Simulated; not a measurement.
**Optical response of a layer of WSO (model structure)**

A sheet has no bulk dielectric constant, so the results for WSO (model structure) are given per area. The structure is a model built here, which may or may not match a known phase.

Calculated with an electronic-structure code; DFT, PBE, plane-wave PAW, default files, scalar-relativistic, independent-particle optical response without local fields.

### Step 1. The structure

The cell holds 3 atoms: 1 W, 1 S and 1 O. Cell: a = 2.860 Å, b = 2.860 Å, c = 29.470 Å, α = 90.0°, β = 90.0°, γ = 60.0°. The S of the upper face replaced by O in a single layer of WS2. Vacuum lies along c. The height across the vacuum is the one that the program set for its solve, not the one typed.

### Step 2. Relaxation

The structure was built or cut out here, so it is relaxed before any spectrum is computed.

This step: DFT, PBE, plane-wave PAW, default files, scalar-relativistic, relaxation.

File input.yaml:

```yaml
crystal:
  lattice:
    - [2.86002742, 0.0, 0.0]
    - [1.43001371, 2.47685641, 0.0]
    - [0.0, 0.0, 19.130357]
  atoms:
    - { symbol: W, position: [0.33333333, 0.33333333, 0.49911008] }
    - { symbol: S, position: [0.0, 0.0, 0.4259033] }
    - { symbol: O, position: [0.0, 0.0, 0.5740967] }
  periodic: [true, true, false]
kpoints:
  mp_grid: { grid: [9, 9, 1] }
scf:
  occupations: { method: fermi_dirac, width: 0.05 }
hamiltonian:
  xc: pbe
  pseudopotentials: { kind: paw }
output:
  forces: true
  stress: true
relax:
  f_tol: 0.02
  max_steps: 50
  cell: {}
```

On the command line:

```
$ dft run input.yaml --threads 4 --pin off --max-ram 8192MiB --backend cpu --events-out ev --progress --plain --runs-dir out
```

Numbers of over 12 decimals in the logs are rounded to 6 here.

The log of the run:

```text
Warning: crystal.periodic: the lattice vector that does not repeat stood 0.000° off the slab's normal, 19.130 Å along it as the deck builds it. The run solves the slab on a vector along the normal, 29.470 Å long, with every atom where it was (on the deck's vector they left 16.30 Å outside them, and the widest stretch free of ions among them is 1.43 Å). A fractional position that the run reports is one of the run's ce [...]
crystal.periodic: the lattice vector that does not repeat stood 0.000° off the slab's normal, 19.130 Å along it as the deck builds it. The run solves the slab on a vector along the normal, 29.470 Å long, with every atom where it was (on the deck's vector they left 16.30 Å outside them, and the widest stretch free of ions among them is 1.43 Å). A fractional position that the run reports is one of the run's cell, which [...]
Engine: dft, aarch64-unknown-linux-gnu
Pseudopotentials: kind: paw
Pseudopotential: W, paw, valence charge 14, recommended cutoff 420 eV (normal), W.paw
Pseudopotential: S, paw, valence charge 6, recommended cutoff 420 eV (normal), S.paw
Pseudopotential: O, paw, valence charge 6, recommended cutoff 420 eV (normal), O.paw
Functional definition: PBE
  parameter kappa = 0.804
  parameter beta = 0.066725
  exchange = pbe_x(kappa = kappa, mu = beta*pi^2/3)
  correlation = pbe_c(beta = beta)
Crystal: 3 atoms, lattice volume = 208.762 Å³
Basis set: ecut = 420 eV, 4083 PW (Γ), exchange–correlation on 40×40×400 points (8 copies of the dense FFT grid, shifted against one another)
Bands: 17, of which v1, the nominal top of the filled ones, is band 13 counted from 1 (12 counted from 0)
Symmetry: 6 space group operations
Space group: P3m1 (ITA 156), of the structure as read, at distance tolerance 5.9e-5 Å
k-points: 12 of 81 (time reversal used)
Non-local potential: W, projectors of the file, l = 0: 3, l = 1: 2, l = 2: 2, l = 3: 1
Non-local potential: S, projectors of the file, l = 0: 2, l = 1: 2, l = 2: 2
Non-local potential: O, projectors of the file, l = 0: 2, l = 1: 2, l = 2: 1
PAW form: soft (Blöchl's): semilocal exchange-correlation on the pseudo side does not see the compensation charge
PAW one-centre angular grid: W, 590 points (default); XC on 64 Gauss nodes
PAW one-centre angular grid: S, 110 points (default); XC on 64 Gauss nodes
PAW one-centre angular grid: O, 110 points (default); XC on 64 Gauss nodes
Initial density: superposition of atomic densities (neutral atoms: chi_scale 0, normalization atom), corrected by the library's trained network
Initial wavefunctions: pseudopotential atomic-orbital guess
Functional: x = pbe(κ = 0.804, μ = 0.219515), c = pbe(β = 0.066725)
SCF iter   1: F=—  HF=-11853.947299 eV  |F-HF|=—  |Δ(HF+E_count)|=         —  Δρ=1.30e-2  dr2=1.71e0  ethr=1.77e-3  ⟨swp⟩=15.5  Hψ=2230  notcnv=0
preconditioner: auto → Resta (q_TF=auto, 1.928 Å⁻¹)  ε∞=2.1  [insulator: Δε(μ)=2.135 eV  Ē_g=10.376 eV  σ=0.050 eV  W_gap=1.00  n_scr=18 (ndim 8)  ℏωp=10.9 eV  f_vac=0.788  D(μ)=0.00/eV (n_scr^D=0)  ε∞_Penn≈2.1  vacuum switching on, ρ_ref=7.8e-3 e/Å³]
SCF iter   2: F=—  HF=-11854.437273 eV  |F-HF|=—  |Δ(HF+E_count)|=   4.90e-1  Δρ=2.93e-2  dr2=6.09e0  ethr=1.77e-3  ⟨swp⟩=6.3  Hψ=762  notcnv=0  recentre
SCF iter   3: F=—  HF=-11853.800666 eV  |F-HF|=—  |Δ(HF+E_count)|=   6.37e-1  Δρ=3.15e-3  dr2=1.22e-2  ethr=1.77e-3  ⟨swp⟩=5.3  Hψ=617  notcnv=0
SCF iter   4: F=—  HF=-11853.808476 eV  |F-HF|=—  |Δ(HF+E_count)|=   7.81e-3  Δρ=3.20e-3  dr2=5.31e-2  ethr=4.67e-5  ⟨swp⟩=4.2  Hψ=749  notcnv=0
SCF iter   5: F=—  HF=-11853.803094 eV  |F-HF|=—  |Δ(HF+E_count)|=   5.38e-3  Δρ=6.73e-4  dr2=6.12e-3  ethr=4.67e-5  ⟨swp⟩=3.2  Hψ=402  notcnv=0
SCF iter   6: F=—  HF=-11853.802698 eV  |F-HF|=—  |Δ(HF+E_count)|=   3.96e-4  Δρ=2.90e-4  dr2=4.21e-4  ethr=2.35e-5  ⟨swp⟩=2.5  Hψ=297  notcnv=0
SCF iter   7: F=—  HF=-11853.802674 eV  |F-HF|=—  |Δ(HF+E_count)|=   2.42e-5  Δρ=8.36e-5  dr2=3.36e-5  ethr=1.62e-6  ⟨swp⟩=3.8  Hψ=472  notcnv=0
SCF iter   8: F=—  HF=-11853.802605 eV  |F-HF|=—  |Δ(HF+E_count)|=   6.87e-5  Δρ=1.14e-5  dr2=4.74e-7  ethr=1.29e-7  ⟨swp⟩=3.8  Hψ=481  notcnv=0
SCF iter   9: F=-11853.802605 eV  HF=-11853.802605 eV  |F-HF|=2.25e-8  |Δ(HF+E_count)|=   7.44e-8  Δρ=4.95e-6  dr2=6.64e-8  ethr=3.85e-10  ⟨swp⟩=9.8  Hψ=1314  notcnv=0
SCF 1 converged in 9 iterations: F = -11853.802605 eV  dr2 = 6.64e-8
  greatest PAW one-centre occupation: 0.999 electrons in one spin orbital (limit 2), on the W atom at site 0 (counted from 0), in its partial waves of l = 0
relax step   1: F+E_penalty+E_count = -11853.80260519 eV  Δ(F+E_penalty+E_count) = +0.000e0 eV  max|allowed force component| = 1.238e1 eV/Å  Δτ_max = 0.0000 Å  P = +24.342 N/m  Ω = 208.762 Å³  fix = [c, alpha, beta]  reactions: c +0.000 N/m  (9 SCF iters, dr2 threshold 1.00e-7 eV, accepted)
Crystal: 3 atoms, lattice volume = 229.689 Å³
Basis set: ecut = 420 eV, 4359 PW (Γ), exchange–correlation on 40×40×400 points (8 copies of the dense FFT grid, shifted against one another)
Initial density: handed on by an earlier stage of this run
Initial wavefunctions: those handed on with the density
iter 1 solved again at ethr=2.28e-3 eV; its pass at ethr=3.10e-3 eV (dr2=5.93e-1 eV) is discarded
SCF iter   1: F=—  HF=-11855.757227 eV  |F-HF|=—  |Δ(HF+E_count)|=         —  Δρ=1.77e-2  dr2=5.93e-1  ethr=2.28e-3  ⟨swp⟩=1.1  Hψ=2307  notcnv=0
preconditioner: auto → none  [insulator: Δε(μ)=1.455 eV  Ē_g=10.344 eV  σ=0.050 eV  W_gap=1.00  n_scr=16 (ndim 8)  ℏωp=10.4 eV  f_vac=0.789  D(μ)=0.00/eV (n_scr^D=0)  ε∞_Penn≈2.0]
SCF iter   2: F=—  HF=-11855.720105 eV  |F-HF|=—  |Δ(HF+E_count)|=   3.71e-2  Δρ=1.23e-2  dr2=7.75e-1  ethr=2.28e-3  ⟨swp⟩=4.0  Hψ=524  notcnv=0
SCF iter   3: F=—  HF=-11855.650745 eV  |F-HF|=—  |Δ(HF+E_count)|=   6.94e-2  Δρ=5.57e-3  dr2=4.71e-1  ethr=2.28e-3  ⟨swp⟩=3.9  Hψ=496  notcnv=0
SCF iter   4: F=—  HF=-11855.609869 eV  |F-HF|=—  |Δ(HF+E_count)|=   4.09e-2  Δρ=3.90e-3  dr2=3.26e-2  ethr=1.81e-3  ⟨swp⟩=3.0  Hψ=340  notcnv=0
SCF iter   5: F=—  HF=-11855.606156 eV  |F-HF|=—  |Δ(HF+E_count)|=   3.71e-3  Δρ=2.13e-3  dr2=5.33e-3  ethr=1.26e-4  ⟨swp⟩=3.1  Hψ=475  notcnv=0
SCF iter   6: F=—  HF=-11855.606945 eV  |F-HF|=—  |Δ(HF+E_count)|=   7.89e-4  Δρ=5.71e-4  dr2=3.38e-4  ethr=2.05e-5  ⟨swp⟩=3.7  Hψ=462  notcnv=0
SCF iter   7: F=—  HF=-11855.607010 eV  |F-HF|=—  |Δ(HF+E_count)|=   6.51e-5  Δρ=1.57e-4  dr2=2.58e-5  ethr=1.30e-6  ⟨swp⟩=3.3  Hψ=395  notcnv=0
SCF iter   8: F=—  HF=-11855.607037 eV  |F-HF|=—  |Δ(HF+E_count)|=   2.71e-5  Δρ=3.03e-5  dr2=1.29e-6  ethr=9.90e-8  ⟨swp⟩=3.2  Hψ=419  notcnv=0
[...]
Crystal: 3 atoms, lattice volume = 229.823 Å³
iter 1 solved again at ethr=1.07e-4 eV; its pass at ethr=3.10e-3 eV (dr2=2.79e-2 eV) is discarded
SCF iter   1: F=—  HF=-11855.671648 eV  |F-HF|=—  |Δ(HF+E_count)|=         —  Δρ=3.75e-3  dr2=2.67e-2  ethr=1.07e-4  ⟨swp⟩=3.2  Hψ=1924  notcnv=0
preconditioner: auto → none  [insulator: Δε(μ)=1.598 eV  Ē_g=10.065 eV  σ=0.050 eV  W_gap=1.00  n_scr=16 (ndim 8)  ℏωp=10.4 eV  f_vac=0.788  D(μ)=0.00/eV (n_scr^D=0)  ε∞_Penn≈2.1]
SCF iter   2: F=—  HF=-11855.662470 eV  |F-HF|=—  |Δ(HF+E_count)|=   9.18e-3  Δρ=1.03e-3  dr2=2.18e-3  ethr=1.03e-4  ⟨swp⟩=2.8  Hψ=409  notcnv=0
SCF iter   3: F=—  HF=-11855.663497 eV  |F-HF|=—  |Δ(HF+E_count)|=   1.03e-3  Δρ=1.07e-3  dr2=1.32e-2  ethr=8.39e-6  ⟨swp⟩=4.0  Hψ=534  notcnv=0
SCF iter   4: F=—  HF=-11855.662310 eV  |F-HF|=—  |Δ(HF+E_count)|=   1.19e-3  Δρ=4.29e-4  dr2=1.02e-3  ethr=8.39e-6  ⟨swp⟩=3.6  Hψ=409  notcnv=0
SCF iter   5: F=—  HF=-11855.662257 eV  |F-HF|=—  |Δ(HF+E_count)|=   5.31e-5  Δρ=2.12e-4  dr2=9.24e-5  ethr=3.92e-6  ⟨swp⟩=2.8  Hψ=301  notcnv=0
SCF iter   6: F=—  HF=-11855.662225 eV  |F-HF|=—  |Δ(HF+E_count)|=   3.21e-5  Δρ=6.83e-5  dr2=7.39e-6  ethr=3.56e-7  ⟨swp⟩=3.7  Hψ=410  notcnv=0
SCF iter   7: F=—  HF=-11855.662225 eV  |F-HF|=—  |Δ(HF+E_count)|=   5.17e-7  Δρ=2.48e-5  dr2=5.05e-7  ethr=2.84e-8  ⟨swp⟩=3.7  Hψ=457  notcnv=0
SCF iter   8: F=-11855.662225 eV  HF=-11855.662225 eV  |F-HF|=6.17e-9  |Δ(HF+E_count)|=   1.86e-7  Δρ=4.83e-6  dr2=3.60e-8  ethr=1.15e-9  ⟨swp⟩=7.9  Hψ=1055  notcnv=0
SCF 3 converged in 8 iterations: F = -11855.662225 eV  dr2 = 3.60e-8
relax step   3: F+E_penalty+E_count = -11855.66222538 eV  Δ(F+E_penalty+E_count) = -5.519e-2 eV  max|allowed force component| = 2.696e-2 eV/Å  Δτ_max = 0.0464 Å  P = +0.008 N/m  Ω = 229.823 Å³  energy of the carried Pulay correction = -8.490e-3 eV  fix = [c, alpha, beta]  reactions: c +0.000 N/m  (8 SCF iters, dr2 threshold 3.00e-7 eV, accepted)
[...]
relax step   4: F+E_penalty+E_count = -11855.66218637 eV  Δ(F+E_penalty+E_count) = +3.901e-5 eV  max|allowed force component| = 9.894e-4 eV/Å  Δτ_max = 0.0014 Å  P = -0.039 N/m  Ω = 229.985 Å³  energy of the carried Pulay correction = -8.553e-3 eV  fix = [c, alpha, beta]  reactions: c -0.000 N/m  (6 SCF iters, dr2 threshold 4.54e-8 eV, accepted)
[...]
relax step   5: F+E_penalty+E_count = -11855.67702208 eV  Δ(F+E_penalty+E_count) = -1.484e-2 eV  max|allowed force component| = 3.241e-3 eV/Å  Δτ_max = 0.0000 Å  P = +0.291 N/m  Ω = 229.985 Å³  fix = [c, alpha, beta]  reactions: c +0.000 N/m  stress off target by 2.91e-1 N/m on what of the cell is left free  SCF on the basis re-selected at this cell (its energy is not comparable with the rows above)  (10 SCF iters)
[...]
relax step   6: F+E_penalty+E_count = -11855.67701651 eV  Δ(F+E_penalty+E_count) = +5.565e-6 eV  max|allowed force component| = 1.248e-2 eV/Å  Δτ_max = 0.0013 Å  P = +0.070 N/m  Ω = 230.413 Å³  energy of the carried Pulay correction = -1.574e-4 eV  fix = [c, alpha, beta]  reactions: c +0.000 N/m  (6 SCF iters, dr2 threshold 1.28e-7 eV, accepted)
[...]
relax step   7: F+E_penalty+E_count = -11855.67698306 eV  Δ(F+E_penalty+E_count) = +3.345e-5 eV  max|allowed force component| = 6.775e-3 eV/Å  Δτ_max = 0.0004 Å  P = -0.012 N/m  Ω = 230.527 Å³  energy of the carried Pulay correction = -1.997e-4 eV  fix = [c, alpha, beta]  reactions: c -0.000 N/m  (6 SCF iters, dr2 threshold 7.38e-9 eV, accepted)
iter 1 solved again at ethr=2.87e-7 eV; its pass at ethr=3.10e-3 eV (dr2=7.47e-5 eV) is discarded
SCF iter   1: F=—  HF=-11855.677118 eV  |F-HF|=—  |Δ(HF+E_count)|=         —  Δρ=1.62e-5  dr2=3.08e-8  ethr=2.87e-7  ⟨swp⟩=6.8  Hψ=3198  notcnv=0
eigensolver tolerance schedule: the retry pair's looser diagonalisation over-reported the residual by 2423.56 of it (diagonalisation noise at 0.29 of the residual, at the tolerance the schedule requests for it); recorded, not acted on — ethr = c·dr2/N_el stays at c = 1.0e-1
SCF iter   2: F=—  HF=-11855.677174 eV  |F-HF|=—  |Δ(HF+E_count)|=   5.60e-5  Δρ=8.02e-6  dr2=1.41e-8  ethr=1.18e-10  ⟨swp⟩=6.2  Hψ=785  notcnv=0
SCF iter   3: F=—  HF=-11855.677217 eV  |F-HF|=—  |Δ(HF+E_count)|=   4.30e-5  Δρ=4.28e-6  dr2=4.64e-8  ethr=5.41e-11  ⟨swp⟩=4.5  Hψ=518  notcnv=0  recentre
SCF iter   4: F=—  HF=-11855.677231 eV  |F-HF|=—  |Δ(HF+E_count)|=   1.34e-5  Δρ=1.56e-6  dr2=2.72e-8  ethr=5.41e-11  ⟨swp⟩=3.4  Hψ=377  notcnv=0
SCF iter   5: F=—  HF=-11855.677231 eV  |F-HF|=—  |Δ(HF+E_count)|=   6.70e-7  Δρ=7.57e-7  dr2=4.13e-10  ethr=5.41e-11  ⟨swp⟩=2.8  Hψ=286  notcnv=0
SCF iter   6: F=—  HF=-11855.677232 eV  |F-HF|=—  |Δ(HF+E_count)|=   1.16e-6  Δρ=3.25e-7  dr2=3.50e-11  ethr=1.59e-12  ⟨swp⟩=4.6  Hψ=527  notcnv=0
SCF iter   7: F=-11855.677233 eV  HF=-11855.677233 eV  |F-HF|=5.03e-8  |Δ(HF+E_count)|=   5.73e-7  Δρ=9.91e-8  dr2=1.52e-11  ethr=1.00e-12  ⟨swp⟩=12.0  Hψ=1519  notcnv=0
SCF 8 converged in 7 iterations: F = -11855.677233 eV  dr2 = 1.52e-11
relax step   8: F+E_penalty+E_count = -11855.67723297 eV  Δ(F+E_penalty+E_count) = -2.499e-4 eV  max|allowed force component| = 6.777e-3 eV/Å  Δτ_max = 0.0000 Å  P = -0.011 N/m  Ω = 230.527 Å³  fix = [c, alpha, beta]  reactions: c -0.000 N/m  stress off target by 1.08e-2 N/m on what of the cell is left free  SCF on the basis re-selected at this cell (its energy is not comparable with the rows above)  (7 SCF iters)
basis re-selected at this cell: Δ(F+E_penalty+E_count) = -2.499e-4 eV, ΔP = +0.002 N/m vs the last step (what re-selecting the basis moved, of the pressure what is left beyond the Pulay correction that the steps carried, after the strain that the cell walked since its last selection, with what the two solves' SCF thresholds leave and, on support functions, any second-order correction that the steps lacked; it is no m [...]
SCF converged after 7 iterations
Free energy (F): -11855.677233 eV
Harris-Foulkes:  -11855.677233 eV  (|F-HF|=5.03e-8)
Internal energy: -11855.677233 eV  (E = F + TS)
E sigma→0 (E₀):  -11855.677233 eV
Entropy (-TS):   -0.000000 eV (-0.000 meV/atom)
Fermi energy:    -4.855361 eV
--- Per-component energies (eV) ---
  E_band       = -655.997751
  E_kinetic    = 732.618135
  E_local      = -49182.661398  (includes V_loc(G=0)·N_el)
  E_nonlocal   = 76.055443
  E_hartree    = 24151.814310
  E_xc         = -438.070391
  E_vxc        = -420.683549  (∫ρ·V_xc dr)
  E_paw        = -9320.189969  (= ΣΔE_a)
  E_vpaw       = -164.957263  (= ΣTr[D̂ρ^β])
  E_aug_tail   = 0.002362  (compensation charges beyond the density's cutoff)
  E_ewald      = 22124.754275
  E_smearing   = -0.000000  (= −TS)
  E_closure    = -0.000000  (closes the sum)
  Σ components = -11855.677233   (vs F -11855.677233, Δ=0.00e0)
--- Forces (eV/Å), atoms counted from 1 ---
  atom   1  W     -0.00000000    -0.00000000    -0.00588539
  atom   2  S      0.00000000     0.00000000     0.00677660
  atom   3  O     -0.00000000    -0.00000000    -0.00089160
  max |Σ_I F_I| component: 3.93e-7 eV/Å
--- 2D stress c σ (N/m, compression-positive) ---
       -0.010813       0.000000       0.000000
        0.000000      -0.010813      -0.000000
        0.000000      -0.000000      -0.000000
  P = ½ c Tr σ = -0.0108 N/m
--- Relaxed structure (6 steps of the walk, 6 accepted, 2 SCFs on fresh bases) ---
  F+E_penalty+E_count = -11855.67723297 eV   max|allowed force component| = 6.777e-3 eV/Å   (the final SCF, on the basis selected at the relaxed cell)
  cell:  # Å, volume = 230.5265 Å³
    - [3.005420, 0, 0]
    - [1.502710, 2.602770, 0]
    - [0, 0, 29.469985]
  atoms:
    - { symbol: W, position: [0.333333, 0.333333, 0.329690] }
    - { symbol: S, position: [-6.600033588939847e-17, -6.167905696957427e-17, 0.274207] }
    - { symbol: O, position: [-6.821425415976993e-17, -6.167905696957427e-17, 0.369246] }
```

It took 12 s on 4 threads of Arm Neoverse V1, shared host; peak memory 0.49 GiB; 44 s of CPU time.

With the open boundary the program solves in a cell lengthened to 29.5 Å along the normal; volumes below are of that cell.

The steps of the relaxation:

```
step  energy less that of the first step (eV)  largest force component (eV/Å)  volume (Å³)
   1                                   0.0000                         12.3849       208.76
   2                                  -1.8044                          1.5555       229.69
   3                                  -1.8596                          0.0270       229.82
   4                                  -1.8596                          0.0010       229.99
  5*                                  -1.8744                          0.0032       229.99
   6                                  -1.8744                          0.0125       230.41
   7                                  -1.8744                          0.0068       230.53
  8*                                  -1.8746                          0.0068       230.53
```

Relaxation steps marked * repeat the geometry before them on a plane-wave basis chosen anew for their cell, so energy and pressure can jump there.

The run keeps the 6 symmetry operations that it works with, so distortions that break them were not tested.

```
cell as run  before  after  change
      a (Å)   2.860  3.005  +5.1 %
      b (Å)   2.860  3.005  +5.1 %
```

The atoms that moved most (Å, along periodic axes as changes of fractional coordinates times the final cell, across vacuum about the mean position):

```
atom     dx     dy      dz  length
  W1  0.000  0.000   0.168   0.168
  O3  0.000  0.000  -0.101   0.101
  S2  0.000  0.000  -0.067   0.067
```

Final coordinates:

```xyz
3
Lattice="3.0054 0.0000 0.0000 1.5027 2.6028 0.0000 0.0000 0.0000 29.4700" Properties=species:S:1:pos:R:3
W     1.5027    0.8676    9.7160
S     0.0000    0.0000    8.0809
O     0.0000    0.0000   10.8817
```

The relaxation ends with a largest force component of 0.0068 eV/Å.

(Part 1 of 2 ends here.)

[Logs are printed without paths, hosts, clocks, repeated set-up lines and the standing remarks that a program may print on its own settings, such as how far it seeks lower states.]

[Hosts, paths, dates, database ids (printed as entryN), source tags and the programs' standing remarks are cut or masked in the printed files.]
